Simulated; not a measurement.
# CdF2 (Fm-3m): phonon inputs changed, part 2 of 3

Wanted: the effect of changed and faulty phonon settings on CdF2 (Fm-3m).

DFT LDA, scalar-relativistic, plane waves, PAW.

So far, highest frequency on the path or at a solved wavevector (cm⁻¹): step 3 (phonons on a q mesh) 414.

### Step 4. Test: looser force threshold

The change under test: looser force threshold. Small displacements give small forces, which a loose threshold can swamp. Against the base run the input also has finite displacements, to which this key belongs, in place of linear response, in the unit cell, no typed dielectric and Born tensors and a cap on SCF iterations.

File input.yaml:

```yaml
crystal:
  lattice:
    - [0.0, 2.6487099343, 2.6487099343]
    - [2.6487099343, 0.0, 2.6487099343]
    - [2.6487099343, 2.6487099343, 0.0]
  atoms:
    - { symbol: Cd, position: [0.0, 0.0, 0.0] }
    - { symbol: F, position: [0.25, 0.25, 0.25] }
    - { symbol: F, position: [0.75, 0.75, 0.75] }
kpoints:
  mp_grid: { grid: [8, 8, 8] }
hamiltonian:
  xc: lda
scf:
  occupations: { method: fixed }
  max_iter: 70
output:
  eigenvalues: true
phonons:
  method: fd
  supercell: [1, 1, 1]
  dr2_threshold: 0.0001
  amplitude: 0.002
```

Run with:

```sh
> dft run input.yaml --threads 4 --pin off --max-ram 7168MiB --backend cpu --events-out ev --progress --plain --runs-dir out
```

Numbers of over 12 decimals in the logs are rounded to 6 here.

The log of the run:

```text
Warning: phonons.dr2_threshold = 1e-4 eV is looser than this run's default, which is 1e-7 eV or tighter. The error in the forces grows as the threshold's square root, so leave the key out unless less accurate forces are enough
[...]
Crystal: 3 atoms, lattice volume = 37.165 Å³
Basis set: ecut = 420 eV, 725 PW (Γ)
Bands: 21, of which v1, the nominal top of the filled ones, is band 17 counted from 1 (16 counted from 0)
Symmetry: 48 space group operations
k-points: 29 of 512
[...]
SCF iter   1: F=—  HF=-9706.395907 eV  |F-HF|=—  |Δ(HF+E_count)|=         —  Δρ=2.36e-2  dr2=1.45e-1  ethr=1.77e-3  ⟨swp⟩=4.1  Hψ=2173  notcnv=0  defer=39
[...]
SCF iter   6: F=-9706.351559 eV  HF=-9706.351559 eV  |F-HF|=1.08e-9  |Δ(HF+E_count)|=   6.25e-9  Δρ=4.17e-6  dr2=3.38e-9  ethr=4.73e-10  ⟨swp⟩=6.1  Hψ=2762  notcnv=0
SCF 1 converged in 6 iterations: F = -9706.351559 eV  dr2 = 3.38e-9
[...]
Symmetry: 8 space group operations
k-points: 59 of 512 (time reversal used)
[...]
iter 1 solved again at ethr=1.41e-8 eV; its pass at ethr=3.10e-3 eV (dr2=4.81e-6 eV) is discarded
SCF iter   1: F=—  HF=-9706.351572 eV  |F-HF|=—  |Δ(HF+E_count)|=         —  Δρ=4.52e-4  dr2=5.67e-5  ethr=1.41e-8  ⟨swp⟩=3.0  Hψ=6419  notcnv=0  defer=114
eigensolver tolerance schedule calibrated: the retry pair's looser diagonalisation under-reported the residual by θ = 0.92 (0.17/decade); ethr = c·dr2/N_el runs at the constant in force after the calibration composes with the one it found (an armed cap, an earlier calibration), c = 3.4e-2
[...]
SCF iter   2: F=—  HF=-9706.351547 eV  |F-HF|=—  |Δ(HF+E_count)|=   2.46e-5  Δρ=1.42e-4  dr2=1.36e-6  ethr=1.41e-8  ⟨swp⟩=3.0  Hψ=5616  notcnv=0
SCF iter   3: F=-9706.351548 eV  HF=-9706.351547 eV  |F-HF|=4.89e-8  |Δ(HF+E_count)|=   1.45e-8  Δρ=6.34e-5  dr2=2.45e-7  ethr=1.36e-9  ⟨swp⟩=4.0  Hψ=4113  notcnv=0
SCF 2 converged in 3 iterations: F = -9706.351548 eV  dr2 = 2.45e-7
Symmetry: 6 space group operations
k-points: 65 of 512 (time reversal used)
[...]
SCF iter   2: F=-9706.351549 eV  HF=-9706.351549 eV  |F-HF|=4.09e-7  |Δ(HF+E_count)|=   4.72e-6  Δρ=8.80e-5  dr2=8.50e-7  ethr=3.15e-8  ⟨swp⟩=3.1  Hψ=5346  notcnv=0
SCF 3 converged in 2 iterations: F = -9706.351549 eV  dr2 = 8.50e-7
[...]
SCF iter   2: F=-9706.351549 eV  HF=-9706.351549 eV  |F-HF|=3.47e-9  |Δ(HF+E_count)|=   2.44e-7  Δρ=3.72e-5  dr2=1.01e-7  ethr=2.53e-9  ⟨swp⟩=4.0  Hψ=4562  notcnv=0
SCF 4 converged in 2 iterations: F = -9706.351549 eV  dr2 = 1.01e-7
SCF converged after 6 iterations
Free energy (F): -9706.351559 eV
[...]
Internal energy: -9706.351559 eV  (E = F + TS)
E sigma→0 (E₀):  -9706.351559 eV
Fermi energy:    6.809669 eV
[...]
--- Band table (eV; the first three rows and the last of 29) ---
  k-point 0: bands = [... 13 lower, 5.6546, 6.4038, 6.4038, 6.4038, 9.8021, 19.3470, 19.3470, 19.3470]
  k-point 1: bands = [... 13 lower, 5.5612, 6.2497, 6.3948, 6.3948, 10.4165, 18.6200, 19.6036, 19.6036]
  k-point 2: bands = [... 13 lower, 5.2695, 5.6409, 6.4086, 6.4086, 11.7833, 17.4427, 20.2719, 20.2719]
  k-point 28: bands = [... 13 lower, 5.1451, 5.1451, 6.0643, 6.8097, 15.0468, 18.0058, 18.5627, 18.5627]
--- Phonons: 3 displaced members + reference (amplitude 0.002 Å, Σ member SCF iterations 7) ---
  symmetry images taken by strict's conditions (phonons.symmetry_images: auto; settled by a core's charge or kinetic-energy density on sites where symmetry forbids the force that would show it, while other sites can bear one)
  ASR residual: 2.971e-1 → 0.000e0 eV/Å²; symmetrization residual: 1.325e-2 eV/Å²
  largest component of a force at the reference: 5.8e-18 eV/Å
  ASR residual per site (eV/Å²): 2.97e-1 1.50e-1 1.50e-1
  Γ frequencies (cm⁻¹): 0.00 0.00 0.00 235.80 235.80 235.80 318.15 318.15 318.15
[...]
```

Wall time 2.7 s (4 threads of Arm Neoverse V1, shared host); peak memory 0.35 GiB.

The run finished. A setting was moved off its sound value on purpose, so it serves as a test and not as the result.

The fault put into the input: a force threshold too loose for the displacement.

### Step 5. Test: Gaussian smearing 0.01 eV

The change under test: Gaussian smearing 0.01 eV. Smearing changes how the states near the Fermi level or the gap screen a displacement. Against the base run the input also has a 2×2×2 q mesh and no typed dielectric and Born tensors.

input.yaml, the sections that differ from step 4:

```yaml
scf:
  occupations: { method: gaussian, width: 0.01 }
phonons:
  method: dfpt
  qmesh: [2, 2, 2]
  temperatures: { t_max: 1000, t_step: 50 }
  qpath:
    path:
      - [[0.0, 0.0, 0.0], [0.5, 0.0, 0.5], [0.625, 0.25, 0.625]]
      - [[0.375, 0.375, 0.75], [0.0, 0.0, 0.0], [0.5, 0.5, 0.5], [0.5, 0.25, 0.75], [0.5, 0.0, 0.5]]
    npoints: 10
# crystal, kpoints, hamiltonian, output: as in step 4
```

The log of the run:

```text
[...]
Crystal: 3 atoms, lattice volume = 37.165 Å³
Basis set: ecut = 420 eV, 725 PW (Γ), exchange–correlation on 54×54×54 points (8 copies of the dense FFT grid, shifted against one another)
Bands: 21, of which v1, the nominal top of the filled ones, is band 17 counted from 1 (16 counted from 0)
Symmetry: 48 space group operations
k-points: 29 of 512
[...]
SCF iter   1: F=—  HF=-9706.395907 eV  |F-HF|=—  |Δ(HF+E_count)|=         —  Δρ=2.36e-2  dr2=1.45e-1  ethr=1.77e-3  ⟨swp⟩=5.0  Hψ=2544  notcnv=0
[...]
SCF iter   7: F=-9706.351559 eV  HF=-9706.351559 eV  |F-HF|=3.64e-12  |Δ(HF+E_count)|=  3.04e-10  Δρ=2.15e-7  dr2=7.64e-12  ethr=1.00e-12  ⟨swp⟩=4.6  Hψ=2955  notcnv=0
SCF 1 converged in 7 iterations: F = -9706.351559 eV  dr2 = 7.64e-12
[...]
SCF iter   1: F=—  HF=-9706.351553 eV  |F-HF|=—  |Δ(HF+E_count)|=         —  Δρ=2.20e-7  dr2=7.75e-12  ethr=1.80e-8  ⟨swp⟩=3.0  Hψ=4251  notcnv=0
eigensolver tolerance schedule: the retry pair's looser diagonalisation over-reported the residual by 789176.47 of it (diagonalisation noise at an unbounded share of the residual, at the tolerance the schedule requests for it); recorded, not acted on — ethr = c·dr2/N_el stays at c = 1.0e-1
[...]
SCF iter   2: F=—  HF=-9706.351559 eV  |F-HF|=—  |Δ(HF+E_count)|=   5.95e-6  Δρ=1.75e-7  dr2=6.32e-12  ethr=1.00e-12  ⟨swp⟩=5.0  Hψ=2253  notcnv=0
SCF iter   3: F=-9706.351559 eV  HF=-9706.351559 eV  |F-HF|=1.82e-12  |Δ(HF+E_count)|=    0.00e0  Δρ=7.78e-8  dr2=1.04e-12  ethr=1.00e-12  ⟨swp⟩=1.0  Hψ=1334  notcnv=0
SCF 2 converged in 3 iterations: F = -9706.351559 eV  dr2 = 1.04e-12
k-points: 59 of 512 (irreducible under 8 space group operations, time reversal used)
[...]
SCF iter   3: F=-9706.351559 eV  HF=-9706.351559 eV  |F-HF|=3.64e-12  |Δ(HF+E_count)|=    0.00e0  Δρ=8.77e-8  dr2=1.25e-12  ethr=1.00e-12  ⟨swp⟩=1.0  Hψ=2714  notcnv=0
SCF 3 converged in 3 iterations: F = -9706.351559 eV  dr2 = 1.25e-12
[...]
SCF converged after 7 iterations
Free energy (F): -9706.351559 eV
[...]
Internal energy: -9706.351559 eV  (E = F + TS)
E sigma→0 (E₀):  -9706.351559 eV
Fermi energy:    8.305949 eV
[...]
--- Band table (eV; the first three rows and the last of 29) ---
  k-point 0: bands = [... 13 lower, 5.6546, 6.4038, 6.4038, 6.4038, 9.8021, 19.3470, 19.3470, 19.3470]
  k-point 1: bands = [... 13 lower, 5.5612, 6.2497, 6.3949, 6.3949, 10.4165, 18.6201, 19.6036, 19.6036]
  k-point 2: bands = [... 13 lower, 5.2695, 5.6410, 6.4087, 6.4087, 11.7833, 17.4427, 20.2719, 20.2719]
  k-point 28: bands = [... 13 lower, 5.1451, 5.1451, 6.0643, 6.8097, 15.0468, 18.0058, 18.5627, 18.5627]
[...]
ASR residual: 4.973e-5 → 0.000e0 eV/Å²; symmetrization residual: 5.380e-7 eV/Å²
  ASR residual per site (eV/Å²): 4.97e-5 4.70e-5 4.70e-5
  Γ frequencies (cm⁻¹): 0.00 0.00 0.00 236.95 236.95 236.95 318.77 318.77 318.77
  Unit cell's response to a homogeneous field, on a k mesh of 8×8×8: 1 representative field direction (Σ response iterations 7)
  ε∞ (high-frequency dielectric tensor):
        2.934090    -0.000000    -0.000000
        0.000000     2.934090    -0.000000
        0.000000     0.000000     2.934090
  ε⁰ (static dielectric tensor): not given — the deck does not say what the cell's rigid motions are, and on a molecule in a box or a wire the rigid rotations would enter the sum over the modes at Γ. For a crystal or a slab, whose only rigid motions are the translations, set phonons.rigid_motions: translations.
  Born effective charges Z* (e; rows j = field, columns β = displacement):
    site 0:
         2.45859   -0.00000    0.00000
         0.00000    2.45859    0.00000
         0.00000   -0.00000    2.45859
    site 1:
        -1.22929    0.00000   -0.00000
        -0.00000   -1.22929   -0.00000
         0.00000    0.00000   -1.22929
    site 2:
        -1.22929    0.00000   -0.00000
        -0.00000   -1.22929   -0.00000
         0.00000    0.00000   -1.22929
  Z* charge neutrality: 2.667e-5 e pre-enforcement
[...]
optical modes at Γ without the LO–TO term, one row a degenerate level:
      ω (cm⁻¹)  modes    IR ((D/Å)²/amu)
        236.95      3            14.7321
        318.77      3             0.0000
  optical modes at Γ + LO–TO along q̂ = [1.0000, 0.0000, 0.0000]:
      ω (cm⁻¹)  modes    IR ((D/Å)²/amu)
        236.95      2             9.8214
        318.77      3             0.0000
        390.12      1             4.9107
  optical modes at Γ + LO–TO along q̂ = [0.0000, 1.0000, 0.0000]:
      ω (cm⁻¹)  modes    IR ((D/Å)²/amu)
        236.95      2             9.8214
        318.77      3             0.0000
        390.12      1             4.9107
  optical modes at Γ + LO–TO along q̂ = [0.0000, 0.0000, 1.0000]:
      ω (cm⁻¹)  modes    IR ((D/Å)²/amu)
        236.95      2             9.8214
        318.77      3             0.0000
        390.12      1             4.9107
--- Phonons (arbitrary-q DFPT): 3 irreducible q on the 2×2×2 mesh ---
[...]
interpolated dispersion: 63 rows × 9 modes
[...]
```

It took 27 s on 4 threads; peak memory 0.6 GiB.

This step gave:

* sum-rule residual before enforcement: 4.97e-5 eV/Å²
* miss of the charge sum rule: 2.67e-5 e
* mean frequency: 231.7 cm⁻¹
* logarithmic mean frequency: 204.6 cm⁻¹
* lowest mode on the q mesh (acoustic modes at Γ apart): 88.32 cm⁻¹
* zero-point energy per atom: 43.09 meV
* heat capacity at 300 K: 22.18 J/(mol atoms K)
* vibrational entropy at 300 K: 26.87 J/(mol atoms K)

Frequencies (cm⁻¹) solved at each irreducible wavevector; negative means imaginary. Frequencies by wavevector, by row:

```csv
q in reciprocal lattice units,star,mode 1,mode 2,mode 3,mode 4,mode 5,mode 6,mode 7,mode 8,mode 9
0 0 0,1,0,0,0,236.9,236.9,236.9,318.8,318.8,318.8
0 0 -0.5,4,88.3,88.3,186.8,266.2,266.2,298.7,298.7,307.1,361.2
0 -0.5 -0.5,3,110.8,110.8,117.1,156,156,199.4,365.9,365.9,413.6
```

Without the LO-TO term. Patterns of degenerate modes are one choice out of their space. Modes at Γ, with each element's share of the kinetic energy:

```csv
mode,frequency (cm⁻¹),symmetry,Cd %,F %
1,0.0,acoustic,75,25
2,0.0,acoustic,75,25
3,0.0,acoustic,75,25
4,236.9,T1u,25,75
5,236.9,T1u,25,75
6,236.9,T1u,25,75
7,318.8,T2g,0,100
8,318.8,T2g,0,100
9,318.8,T2g,0,100
```

With Gaussian smearing 0.01 eV the modes at Γ move by less than 0.1 cm⁻¹. The gap is many times the width, so the smearing changes the occupations by next to nothing.

### Step 6. Test: response accuracy high

The change under test: response accuracy high. The key sets when the response loops end. Against the base run the input also has a 2×2×2 q mesh and its own field response in place of the typed tensors.

input.yaml, as its differences from that of step 5:

```diff
@@ -14,3 +14,3 @@
 scf:
-  occupations: { method: gaussian, width: 0.01 }
+  occupations: { method: fixed }
 output:
@@ -19,2 +19,4 @@
   method: dfpt
+  dielectric: true
+  rigid_motions: translations
   qmesh: [2, 2, 2]
@@ -26 +28,2 @@
     npoints: 10
+  response_accuracy: high
```

The log of the run:

```text
[...]
Crystal: 3 atoms, lattice volume = 37.165 Å³
Basis set: ecut = 420 eV, 725 PW (Γ), exchange–correlation on 54×54×54 points (8 copies of the dense FFT grid, shifted against one another)
Bands: 21, of which v1, the nominal top of the filled ones, is band 17 counted from 1 (16 counted from 0)
Symmetry: 48 space group operations
k-points: 95 of 512 (irreducible under 4 space group operations, time reversal used)
[...]
SCF iter   1: F=—  HF=-9706.395915 eV  |F-HF|=—  |Δ(HF+E_count)|=         —  Δρ=2.36e-2  dr2=1.45e-1  ethr=1.77e-3  ⟨swp⟩=4.1  Hψ=7136  notcnv=0  defer=144
[...]
SCF iter   7: F=-9706.351559 eV  HF=-9706.351559 eV  |F-HF|=3.64e-12  |Δ(HF+E_count)|=  3.51e-10  Δρ=2.16e-7  dr2=7.67e-12  ethr=1.00e-12  ⟨swp⟩=5.6  Hψ=11355  notcnv=0
SCF 1 converged in 7 iterations: F = -9706.351559 eV  dr2 = 7.67e-12
[...]
SCF converged after 7 iterations
Free energy (F): -9706.351559 eV
[...]
Internal energy: -9706.351559 eV  (E = F + TS)
E sigma→0 (E₀):  -9706.351559 eV
Fermi energy:    6.809697 eV
[...]
--- Band table (eV; the first three rows and the last of 95) ---
  k-point 0: bands = [... 13 lower, 5.6546, 6.4038, 6.4038, 6.4038, 9.8021, 19.3470, 19.3470, 19.3470]
  k-point 1: bands = [... 13 lower, 5.5612, 6.2497, 6.3949, 6.3949, 10.4165, 18.6201, 19.6036, 19.6036]
  k-point 2: bands = [... 13 lower, 5.2695, 5.6410, 6.4087, 6.4087, 11.7833, 17.4427, 20.2719, 20.2719]
  k-point 94: bands = [... 13 lower, 5.1451, 5.1451, 6.0643, 6.8097, 15.0468, 18.0058, 18.5627, 18.5627]
[...]
ASR residual: 5.191e-5 → 0.000e0 eV/Å²; symmetrization residual: 2.122e-8 eV/Å²
  ASR residual per site (eV/Å²): 5.19e-5 4.74e-5 4.74e-5
  Γ frequencies (cm⁻¹): 0.00 0.00 0.00 236.95 236.95 236.95 318.77 318.77 318.77
  ε∞ (high-frequency dielectric tensor):
        2.934089    -0.000000     0.000000
        0.000000     2.934089     0.000000
       -0.000000     0.000000     2.934089
  ε⁰ (static dielectric tensor: ions relaxed, cell fixed):
        7.953722     0.000000     0.000000
        0.000000     7.953722     0.000000
        0.000000     0.000000     7.953722
  ε⁰ − ε∞ (ionic part):
        5.019633     0.000000     0.000000
        0.000000     5.019633     0.000000
        0.000000     0.000000     5.019633
[...]
Born effective charges Z* (e; rows j = field, columns β = displacement):
    site 0:
         2.45859   -0.00000    0.00000
         0.00000    2.45859    0.00000
         0.00000   -0.00000    2.45859
    site 1:
        -1.22929    0.00000   -0.00000
        -0.00000   -1.22929    0.00000
         0.00000    0.00000   -1.22929
    site 2:
        -1.22929    0.00000   -0.00000
        -0.00000   -1.22929   -0.00000
         0.00000    0.00000   -1.22929
  Z* charge neutrality: 2.686e-5 e pre-enforcement
[...]
optical modes at Γ without the LO–TO term, one row a degenerate level:
      ω (cm⁻¹)  modes    IR ((D/Å)²/amu)
        236.95      3            14.7321
        318.77      3             0.0000
  optical modes at Γ + LO–TO along q̂ = [1.0000, 0.0000, 0.0000]:
      ω (cm⁻¹)  modes    IR ((D/Å)²/amu)
        236.95      2             9.8214
        318.77      3             0.0000
        390.12      1             4.9107
  optical modes at Γ + LO–TO along q̂ = [0.0000, 1.0000, 0.0000]:
      ω (cm⁻¹)  modes    IR ((D/Å)²/amu)
        236.95      2             9.8214
        318.77      3             0.0000
        390.12      1             4.9107
  optical modes at Γ + LO–TO along q̂ = [0.0000, 0.0000, 1.0000]:
      ω (cm⁻¹)  modes    IR ((D/Å)²/amu)
        236.95      2             9.8214
        318.77      3             0.0000
        390.12      1             4.9107
--- Phonons (arbitrary-q DFPT): 3 irreducible q on the 2×2×2 mesh ---
[...]
interpolated dispersion: 63 rows × 9 modes
[...]
```

Elapsed: 32 s, on 4 threads; peak memory 0.63 GiB; 2 min of CPU time.

This step gave:

```
sum-rule residual before enforcement : 5.19e-5 eV/Å²
miss of the charge sum rule          : 2.69e-5 e
```

Frequencies (cm⁻¹) solved at each irreducible wavevector; negative means imaginary. Frequencies by wavevector, by row:

```csv
q in reciprocal lattice units,star,mode 1,mode 2,mode 3,mode 4,mode 5,mode 6,mode 7,mode 8,mode 9
0 0 0,1,0,0,0,236.9,236.9,236.9,318.8,318.8,318.8
0 0 -0.5,4,88.3,88.3,186.8,266.2,266.2,298.7,298.7,307.1,361.2
0 -0.5 -0.5,3,110.8,110.8,117.1,156,156,199.4,365.9,365.9,413.6
```

Without the LO-TO term. Patterns of degenerate modes are one choice out of their space. The modes at Γ (shares of kinetic energy by element, %):

```csv
mode,frequency (cm⁻¹),symmetry,Cd %,F %
1,0.0,acoustic,75,25
2,0.0,acoustic,75,25
3,0.0,acoustic,75,25
4,236.9,T1u,25,75
5,236.9,T1u,25,75
6,236.9,T1u,25,75
7,318.8,T2g,0,100
8,318.8,T2g,0,100
9,318.8,T2g,0,100
```

With response accuracy high the modes at Γ move by less than 0.1 cm⁻¹.

[end of part 2 of 3]

[Logs are printed without paths, hosts, clocks, repeated set-up lines and the standing remarks that a program may print on its own settings, such as how far it seeks lower states.]

[Hosts, paths, dates, database ids (printed as entryN), source tags and the programs' standing remarks are cut or masked in the printed files.]
